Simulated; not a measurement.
# Pt (Fm-3m, 1 atom in the cell): from the cell to its phonons

How does Pt (Fm-3m, 1 atom in the cell) vibrate, and is this structure a minimum?

Main program and level: unnamed code; DFT PBEsol, scalar-relativistic, plane waves, PAW.

This is a report of a sequence of runs, with most program output left out.

**1. The starting structure**

It takes space group Fm-3m (No. 225, cubic). Conventional cell: a = 3.922 Å, b = 3.922 Å, c = 3.922 Å, α = 90.00°, β = 90.00°, γ = 90.00°. Nearest to Pt lie 12 Pt at 2.77 Å.

**2. Bringing the structure to rest**

Harmonic phonons are second derivatives at a point where the forces vanish, and they are wanted at zero stress, so atoms and cell are relaxed first.

Input file input.yaml:

```yaml
crystal:
  lattice:
    - [0.0, 1.9609, 1.9609]
    - [1.9609, 0.0, 1.9609]
    - [1.9609, 1.9609, 0.0]
  atoms:
    - { symbol: Pt, position: [0.0, 0.0, 0.0] }
kpoints:
  mp_grid: { grid: [22, 22, 22] }
hamiltonian:
  xc: pbesol
scf:
  occupations: { method: gaussian, width: 0.1 }
output:
  forces: true
  stress: true
  eigenvalues: true
  write_density: true
  write_potential: true
  elf: true
  volumetric_format: npy
relax:
  adjacent_minimum: "off"
  f_tol: 0.005
  max_steps: 80
  cell: { stress_tol: 0.05 }
```

Started as:

```console
$ dft run input.yaml --threads 4 --pin off --max-ram 7168MiB --backend cpu --events-out ev --progress --plain --runs-dir out
```

Elapsed: 3.7 s, on 4 threads of Intel Xeon Platinum 8375C at 2.90GHz (Ice Lake), shared host; peak memory 0.43 GiB; 13 s of CPU time.

Little changed from the start: no atom moved by 0.005 Å and no cell edge by 0.1 %.

This step gave:

```yaml
pressure: -0.008860 GPa
volume_per_atom: 15.04 Å³
gap_on_the_k_mesh: 0 eV
```

Valence density in the ac plane of the conventional cell at fractional y = 0.000, with atoms of Pt within 0.2 Å of it. It is the smooth field of the valence electrons, not physical close to the nuclei.

Ten even steps from '0' (0 e/Å³) to '9' (12 e/Å³), each cell a mean:
```
97300000000158
54100000000125
21000000000011
00000001000000
00000134310000
00001478630000
00002599841000
00001589730000
00001255410000
00000112100000
10000000000000
43100000000013
86300000000147
98410000000259
```
Columns run along a (3.9 Å), rows up along c (3.9 Å), edges of the conventional cell, whose origin can differ from the input's. Atoms in or near the plane, at fractional coordinates: Pt at (0.00, 0.00), Pt at (0.50, 0.50).

Electrostatic potential energy in the ac plane of the conventional cell at fractional y = 0.000, with atoms of Pt within 0.2 Å of it. With pseudopotentials it is smooth inside the atoms' cores, unlike the true potential.

Values in eV, 14 rows by 14 columns, each cell a mean:
```
-60 -51 -29   4  21  25  26  27  26  24  16 -10 -40 -57
-44 -34 -12  13  22  25  25  25  25  24  20   3 -22 -40
-14  -5   9  19  22  22  21  20  21  22  22  16   3 -10
 15  18  21  22  19  13   4   1   7  16  21  22  20  16
 24  24  24  21   9 -12 -29 -33 -23  -3  16  22  24  24
 26  26  24  18  -5 -34 -51 -55 -46 -23   7  21  25  26
 27  26  24  15 -14 -44 -60 -62 -55 -33   1  20  25  27
 27  26  24  16 -10 -40 -57 -60 -51 -29   4  21  25  26
 25  25  24  20   3 -22 -40 -44 -34 -12  13  22  25  25
 20  21  22  22  16   3 -10 -14  -5   9  19  22  22  21
  1   7  16  21  22  20  16  15  18  21  22  19  13   4
-33 -23  -3  16  22  24  24  24  24  24  21   9 -12 -29
-55 -46 -23   7  21  25  26  26  26  24  18  -5 -34 -51
-62 -55 -33   1  20  25  27  27  26  24  15 -14 -44 -60
```
Columns run along a (3.9 Å; values clipped at the 3rd and 97th percentile), rows up along c (3.9 Å), edges of the conventional cell, whose origin can differ from the input's. Atoms in or near the plane, at fractional coordinates: Pt at (0.00, 0.00), Pt at (0.50, 0.50).

ELF in the ac plane of the conventional cell at fractional y = 0.000, with atoms of Pt within 0.2 Å of it. It is the smooth field of the valence electrons, not physical close to the nuclei.

Ten even steps from '0' (0.13) to '9' (0.68), each cell a mean:
```
99842100013689
98632111112478
65322222222346
32222345432223
11123688753211
00125899974210
00136999985210
00136899984210
11124789863211
22223466532222
54322233222234
87532111112368
99742100012589
99852100013699
```
Columns run along a (3.9 Å), rows up along c (3.9 Å), edges of the conventional cell, whose origin can differ from the input's. Atoms in or near the plane, at fractional coordinates: Pt at (0.00, 0.00), Pt at (0.50, 0.50).

In this step the volume went from 15.08 to 15.04 Å³/atom.

**3. Relaxing to small forces for the phonons**

Phonons need a cell at rest on their own settings, so the relaxation is repeated with tight tolerances on forces and stress, using the mesh and the filling of the phonon run that follows.

Input file input.yaml:

```yaml
crystal:
  lattice:
    - [0.0, 1.9590018018, 1.9590018018]
    - [1.9590018018, 0.0, 1.9590018018]
    - [1.9590018018, 1.9590018018, 0.0]
  atoms:
    - { symbol: Pt, position: [0.0, 0.0, 0.0] }
kpoints:
  mp_grid: { grid: [24, 24, 24] }
hamiltonian:
  xc: pbesol
scf:
  occupations: { method: methfessel_paxton, width: 0.2 }
output:
  forces: true
  stress: true
  eigenvalues: true
relax:
  adjacent_minimum: "off"
  f_tol: 0.001
  max_steps: 60
  cell: { stress_tol: 0.01 }
```

Run time: 5.4 s. Hardware: 4 threads; peak memory 0.43 GiB; 16 s of CPU time.

Little changed from the start: no atom moved by 0.005 Å and no cell edge by 0.1 %.

This step gave:

* pressure: -3.20e-4 GPa
* volume per atom: 15.03 Å³

The forces vanish by symmetry and the pressure is 0.000 GPa, within the tolerances set. The cell now holds 15.03 Å³/atom.

**4. The dispersion**

Stability and thermal properties need the whole zone. Linear response on a 4×4×4 q mesh gives force constants as far as a supercell of that size would.

Input file input.yaml:

```yaml
crystal:
  lattice:
    - [0.0, 1.9589402923, 1.9589402923]
    - [1.9589402923, 0.0, 1.9589402923]
    - [1.9589402923, 1.9589402923, 0.0]
  atoms:
    - { symbol: Pt, position: [0.0, 0.0, 0.0] }
kpoints:
  mp_grid: { grid: [24, 24, 24] }
hamiltonian:
  xc: pbesol
scf:
  occupations: { method: methfessel_paxton, width: 0.2 }
output:
  eigenvalues: true
phonons:
  method: dfpt
  qmesh: [4, 4, 4]
  temperatures: { t_max: 1000, t_step: 50 }
  qpath:
    path:
      - [[0.0, 0.0, 0.0], [0.5, 0.0, 0.5], [0.625, 0.25, 0.625]]
      - [[0.375, 0.375, 0.75], [0.0, 0.0, 0.0], [0.5, 0.5, 0.5], [0.5, 0.25, 0.75], [0.5, 0.0, 0.5]]
    npoints: 10
```

Elapsed: 4.8 min, on 4 threads; peak memory 4.5 GiB.

This step gave:

```
sum-rule residual before enforcement                    : 6.26e-5 eV/Å²
lowest frequency on the path                            : 0 cm⁻¹
highest frequency on the path or at a solved wavevector : 198.2 cm⁻¹
mean frequency                                          : 121.6 cm⁻¹
Debye temperature (second moment)                       : 239 K
logarithmic mean frequency                              : 113.2 cm⁻¹
lowest mode on the q mesh (acoustic modes at Γ apart)   : 54.99 cm⁻¹
zero-point energy per atom                              : 22.61 meV
heat capacity at 300 K                                  : 24.17 J/(mol atoms K)
vibrational entropy at 300 K                            : 40.57 J/(mol atoms K)
```

Frequencies (cm⁻¹) solved at each irreducible wavevector; negative means imaginary. Frequencies by wavevector, by row:

| q in reciprocal lattice units | star | mode 1 | mode 2 | mode 3 |
| --- | --- | --- | --- | --- |
| 0 0 0 | 1 | 0 | 0 | 0 |
| 0 0 0.25 | 8 | 55 | 55 | 134.8 |
| 0 0 -0.5 | 4 | 95.8 | 95.8 | 198.2 |
| 0 0.25 0.25 | 6 | 80 | 80 | 138.9 |
| 0 0.25 -0.5 | 24 | 109.8 | 116.9 | 180.3 |
| 0 0.25 -0.25 | 12 | 75.8 | 114.9 | 167.3 |
| 0 -0.5 -0.5 | 3 | 131.1 | 131.1 | 194.3 |
| 0.25 -0.5 -0.25 | 6 | 113 | 156.8 | 156.8 |

Interpolated from a 4×4×4 q mesh. The phonon branches at the labelled points (cm⁻¹):

| point | branch 1 | branch 2 | branch 3 |
| --- | --- | --- | --- |
| Γ | 0 | 0 | 0 |
| halfway | 80 | 80 | 139 |
| X | 131 | 131 | 194 |
| halfway | 128 | 133 | 188 |
| U | 117 | 144 | 171 |
| jump to K | 117 | 144 | 171 |
| halfway | 53 | 83 | 151 |
| Γ | 0 | 0 | 0 |
| halfway | 55 | 55 | 135 |
| L | 96 | 96 | 198 |
| halfway | 100 | 123 | 180 |
| W | 113 | 157 | 157 |
| halfway | 123 | 137 | 183 |
| X | 131 | 131 | 194 |

Tetrahedra on a 28×28×28 mesh, mean over bins of 2 cm-1. Interpolated from a 4×4×4 q mesh. Phonon density of states against wavenumber; read off at these points:

wavenumber (cm⁻¹), phonon density of states (1/cm⁻¹/cell) and a bar:
```
     10.0     0.0004 
     20.0     0.0015 #
     30.0     0.0030 ##
     40.0     0.0048 ####
     50.0     0.0068 #####
     60.0     0.0091 #######
     70.0     0.0121 #########
     80.0     0.0162 #############
     90.0     0.0236 ##################
     97.0     0.0382 ##############################
    100.0     0.0355 ############################
    110.0     0.0327 ##########################
    120.0     0.0241 ###################
    130.0     0.0210 ################
    140.0     0.0157 ############
    150.0     0.0106 ########
    160.0     0.0117 #########
    170.0     0.0309 ########################
    180.0     0.0332 ##########################
    190.0     0.0106 ########
```

Second derivatives of the energy by pair, one row for each kind of neighbour of each atom listed. Each entry sums the pair over the periodic images of the supercell that the q mesh stands for, and in a polar crystal it holds the long-range dipole part too. Force constants by pair, by row:

| atom | neighbour | distance (Å) | third of the trace (eV/Å²) | along the pair's line (eV/Å²) |
| --- | --- | --- | --- | --- |
| Pt1 | itself | 0 | 11.83 | – |
| Pt1 | Pt | 2.77 | -1.001 | -3.559 |
| Pt1 | Pt | 3.918 | -0.0516 | -0.303 |
| Pt1 | Pt | 4.798 | -0.0461 | -0.1811 |
| Pt1 | Pt | 5.541 | 0.2656 | 0.677 |
| Pt1 | Pt | 6.195 | 0.0154 | 0.0247 |
| Pt1 | Pt | 6.786 | -0.0559 | -0.0559 |

Harmonic thermodynamic functions per atom, from the density of states. Interpolated from a 4×4×4 q mesh. Thermodynamic functions, by row:

| T (K) | F_vib (meV/atom) | S (J/mol-atom/K) | C_V (J/mol-atom/K) |
| --- | --- | --- | --- |
| 0 | 22.61 | 0 | 0 |
| 50 | 21.75 | 5.423 | 10.6 |
| 100 | 16.15 | 15.96 | 19.21 |
| 200 | -8.8 | 30.93 | 23.27 |
| 300 | -46.15 | 40.57 | 24.17 |
| 400 | -91.99 | 47.57 | 24.5 |
| 500 | -144.2 | 53.06 | 24.66 |
| 600 | -201.6 | 57.56 | 24.75 |
| 700 | -263.3 | 61.38 | 24.8 |
| 800 | -328.7 | 64.7 | 24.83 |
| 900 | -397.3 | 67.62 | 24.86 |
| 1000 | -468.8 | 70.24 | 24.87 |

Harmonic mean-square displacement, third of the trace. Interpolated from a 4×4×4 q mesh. Mean square displacements, by row:

| T (K) | Pt1 U_eq (Å²) |
| --- | --- |
| 0 | 8.50e-4 |
| 100 | 0.00181 |
| 300 | 0.0049 |
| 600 | 0.00969 |

Symmetry leaves 8 wavevectors to solve. The lowest mode among them, the acoustic zeros apart, lies at q = (0, 0, 0.25) and is real, 55.0 cm⁻¹.

**5. Summary of results**

| Property | Result |
| --- | --- |
| space group after relaxation (within 0.01 Å) | Fm-3m |
| volume per atom | 15.0 Å³ |
| electronic character | no gap on this mesh |
| lowest mode on the q mesh (acoustic modes at Γ apart) | 55.0 cm⁻¹ |
| highest frequency on the path or at a solved wavevector | 198 cm⁻¹ |
| zero-point energy per atom | 22.6 meV |
| heat capacity at 300 K | 24.2 J/(mol atoms K) |
| vibrational entropy at 300 K | 40.6 J/(mol atoms K) |
| Debye temperature (second moment) | 239 K |
| imaginary modes on the 4×4×4 q mesh | none |

The structure is a minimum as far as tested: no mode is imaginary at the 8 irreducible wavevectors of the 4×4×4 mesh, and the softest away from the acoustic zeros lies at 55 cm⁻¹. With no gap, or one that is small against the smearing, the frequencies hang on the k mesh and the smearing, most of all near Kohn anomalies. Spin-orbit coupling is left out, which can matter for the heavy elements here. These are harmonic frequencies at zero temperature: anharmonic shifts, linewidths and thermal expansion are left out.

[Logs are printed without paths, hosts, clocks, repeated set-up lines and the standing remarks that a program may print on its own settings, such as how far it seeks lower states.]

[Hosts, paths, dates, database ids (printed as entryN), source tags and the programs' standing remarks are cut or masked in the printed files.]
